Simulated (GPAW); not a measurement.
**A GW chain in GPAW: InSe (R3m)**

Wanted: ground state, empty states, screening and self-energy for InSe (R3m).

Method: LDA and many-body steps on it, plane waves, in GPAW 26.7.0.

Report form: the programs' logs are mostly left out.

The database entry behind the starting cell differs from later determinations by our own check (c about 1.5 % long), so it need not match the best structure at ambient conditions.

## 1. Starting point

The structure is trigonal, space group R3m (No. 160). Conventional cell: a = 4.000 Å, b = 4.000 Å, c = 25.320 Å, α = 90.00°, β = 90.00°, γ = 120.00°. In has 3 Se at 2.64 Å and 1 In at 2.82 Å nearest. In has 3 Se at 2.63 Å and 1 In at 2.82 Å nearest. Nearest to Se lie 3 In at 2.64 Å. Nearest to Se lie 3 In at 2.63 Å. Farther neighbours and most contacts between anions are not listed.

Coordinates:

```cif
data_structure
_symmetry_space_group_name_H-M 'P 1'
_symmetry_Int_Tables_number 1
_cell_length_a 8.7503
_cell_length_b 8.7503
_cell_length_c 8.7503
_cell_angle_alpha 26.425
_cell_angle_beta 26.425
_cell_angle_gamma 26.425
_cell_volume 116.95
loop_
_atom_site_label
_atom_site_type_symbol
_atom_site_fract_x
_atom_site_fract_y
_atom_site_fract_z
_atom_site_occupancy
In1 In 0.00000 0.00000 0.00000 1
In2 In 0.11140 0.11140 0.11140 1
Se3 Se 0.61650 0.61650 0.61650 1
Se4 Se 0.82810 0.82810 0.82810 1
```

The cell and positions come from the Crystallography Open Database and are kept as given unless a step says otherwise.

## 2. Ground state

This step: GPAW 26.7.0; DFT, LDA, plane waves, PAW.

The ground-state density comes first.

run.py reads:

```python
import json
import numpy as np
from gpaw.mpi import world
from ase import Atoms
from gpaw import GPAW, PW, FermiDirac

atoms = Atoms(['In', 'In', 'Se', 'Se'],
    cell=[[2.0000000000, 1.1547005384, 8.4400000000],
      [-2.0000000000, 1.1547005384, 8.4400000000],
      [0.0000000000, -2.3094010768, 8.4400000000]],
    scaled_positions=[[0.0000000000, 0.0000000000, 0.0000000000],
      [0.1114000000, 0.1114000000, 0.1114000000],
      [0.6165000000, 0.6165000000, 0.6165000000],
      [0.8281000000, 0.8281000000, 0.8281000000]],
    pbc=(True, True, True))
calc = GPAW(mode=PW(450),
    xc='LDA',
    kpts={'size': (8, 8, 8), 'gamma': True},
    occupations=FermiDirac(0.001),
    nbands=-8,
    convergence={'density': 1e-6, 'bands': -3},
    maxiter=100,
    txt='gs.txt')
atoms.calc = calc
res = {'energy': atoms.get_potential_energy()}
kpts = calc.get_ibz_k_points()
res['kpts'] = kpts
res['eigenvalues'] = [calc.get_eigenvalues(kpt=k) for k in range(len(kpts))]
res['n_electrons'] = calc.get_number_of_electrons()
calc.write('gs.gpw')

if world.rank == 0:
    with open('result.json', 'w') as f:
        json.dump(res, f, default=lambda x: x.tolist())
```

Launch:

```
$ mpirun -n 4 gpaw python run.py
```

Wall time 57 s (4 MPI ranks of Intel Xeon Platinum 8488C (Sapphire Rapids), shared host); peak memory 1.2 GiB; 3.8 min of CPU time.

Numbers from this step:

| Property | Result |
| --- | --- |
| total energy | -17.00 eV |
| gap | 0.2086 eV |
| k of the valence top | 0.5, 0.5, 0.5 |
| k of the conduction bottom | 0.5, 0.5, 0.5 |
| least direct gap | 0.2086 eV |

The gap is direct, at (0.500, 0.500, 0.500).

## 3. Empty states on the mesh, 4×4×4 mesh, 200 bands

The sums over transitions need many empty states on a uniform mesh; this step solves for them.

run.py reads:

```python
import json
import numpy as np
from gpaw.mpi import world
from gpaw import GPAW

calc = GPAW('gs.gpw').fixed_density(kpts={'size': (4, 4, 4), 'gamma': True},
    parallel={'domain': 1, 'band': 1},
    txt='nscf.txt')
calc.diagonalize_full_hamiltonian(nbands=200)
calc.write('full.gpw', mode='all')
res = {}
kpts = calc.get_ibz_k_points()
res['kpts'] = kpts
res['eigenvalues'] = [calc.get_eigenvalues(kpt=k) for k in range(len(kpts))]
res['n_electrons'] = calc.get_number_of_electrons()

if world.rank == 0:
    with open('result.json', 'w') as f:
        json.dump(res, f, default=lambda x: x.tolist())
```

Launch:

```
$ mpirun -n 4 gpaw python run.py
```

Elapsed: 61 s, on 4 MPI ranks; peak memory 3.1 GiB.

Numbers from this step:

```yaml
gap: 0.2086 eV
k_of_the_valence_top: 0.5, 0.5, 0.5
k_of_the_conduction_bottom: 0.5, 0.5, 0.5
least_direct_gap: 0.2086 eV
k_points_computed: 13
lowest_point_of_the_top_converged_band_above_the_valence_top: 68.9945 eV
```

On this mesh the gap is 0.209 eV.

## 4. Screening and self-energy, 4×4×4 mesh, 190 bands, screening to 80 eV

Now the one-shot GW correction: screening in the RPA, then the self-energy of the levels asked for.

This step: G0W0 on LDA, plane waves, PAW.

run.py reads:

```python
import json
import numpy as np
from gpaw.mpi import world
from gpaw.response.g0w0 import G0W0

gw = G0W0('full.gpw',
    filename='gw',
    kpts=[0, 12],
    bands=(17, 21),
    ecut=80,
    nbands=190,
    integrate_gamma='WS',
    ppa=True)
gw.calculate()
res = {mode: {k: v for k, v in r.items() if k != 'sigma_eskwn'}
       for mode, r in gw.all_results.items()}

if world.rank == 0:
    with open('result.json', 'w') as f:
        json.dump(res, f, default=lambda x: x.tolist())
```

Launch:

```
$ mpirun -n 4 gpaw python run.py
```

Wall time 9.1 min (4 MPI ranks); peak memory 3.3 GiB; 36 min of CPU time.

This step gave:

```
G0W0 gap on the points computed              : 1.036 eV
least direct G0W0 gap on the computed points : 1.036 eV
Z at the valence top                         : 0.7859
Z at the conduction bottom                   : 0.8007
starting gap on the mesh                     : 0.2086 eV
k of the valence top                         : 0.5, 0.5, 0.5
k of the conduction bottom                   : 0.5, 0.5, 0.5
```

The gap on the mesh goes from 0.21 eV to 1.04 eV, a correction of +0.83 eV.

Limits: finite bands, cutoff and mesh; no spin-orbit coupling. v1 is the top filled band, c1 the lowest empty one. Levels before and after the correction, in eV, zero at the valence-band top of each column:

```csv
,conduction bottom,valence top
Kohn-Sham,0.21,0.00
G0W0,1.04,0.00
```

|  | level | energy (eV) |
| --- | --- | --- |
| Kohn-Sham | (0.5 0.5 0.5) v2 | -1.137 |
| Kohn-Sham | (0.5 0.5 0.5) v1 | 0.000 |
| Kohn-Sham | (0.5 0.5 0.5) c1 | 0.209 |
| Kohn-Sham | (0.5 0.5 0.5) c2 | 1.973 |
| G0W0 | (0.5 0.5 0.5) v2 | -1.202 |
| G0W0 | (0.5 0.5 0.5) v1 | 0.000 |
| G0W0 | (0.5 0.5 0.5) c1 | 1.036 |
| G0W0 | (0.5 0.5 0.5) c2 | 2.781 |

## 5. Where the time went

Times are wall times on 4 MPI ranks of Intel Xeon Platinum 8488C (Sapphire Rapids), shared host, good to a factor of about two.

| step | time | share | memory (GiB) |
| --- | --- | --- | --- |
| ground state | 57 s | 9 % | 1.2 |
| empty states on the mesh | 61 s | 9 % | 3.1 |
| screening and self-energy | 9.1 min | 82 % | 3.3 |

## 6. Outcome

```yaml
lda_gap: 0.21 eV, direct
g0w0_gap_on_the_mesh: 1.04 eV
gw_settings: 4×4×4 mesh, 190 bands, screening to 80 eV, Godby-Needs plasmon pole
known_limits: not at the basis limit; no spin-orbit coupling
```

In words: G0W0 moves the gap on the mesh from 0.21 eV to 1.04 eV (+0.83 eV), with Z of 0.79 and 0.80 at the edges. Only 2 of the mesh's irreducible points were corrected, so a valley elsewhere could overtake. The dearest step here is «screening and self-energy». Bands and cutoff are finite, so the gap is not at the basis limit. The miss can reach some tenths of an eV and take either sign; the mesh is an error of its own. These stock PAW sets were not made for GW; the filled d or f shell of Se lies in the frozen core, which bears on start and correction. In the G0W0 run levels were corrected at 2 k points alone, so a gap called «on the mesh» is the least over those, and an edge elsewhere would be missed. The many-body steps are scalar-relativistic: spin-orbit coupling is not in them.

[Paths, hosts, dates, memory and timing lines, banners, echoed tables and standing remarks are left out of the program output.]

[Logs are printed without paths, hosts, clocks, repeated set-up lines and the standing remarks that a program may print on its own settings, such as how far it seeks lower states.]

[Runs of the session that timed out or met a known fault of the program may be left out.]

[Hosts, paths, dates, database ids (printed as entryN), source tags and the programs' standing remarks are cut or masked in the printed files.]
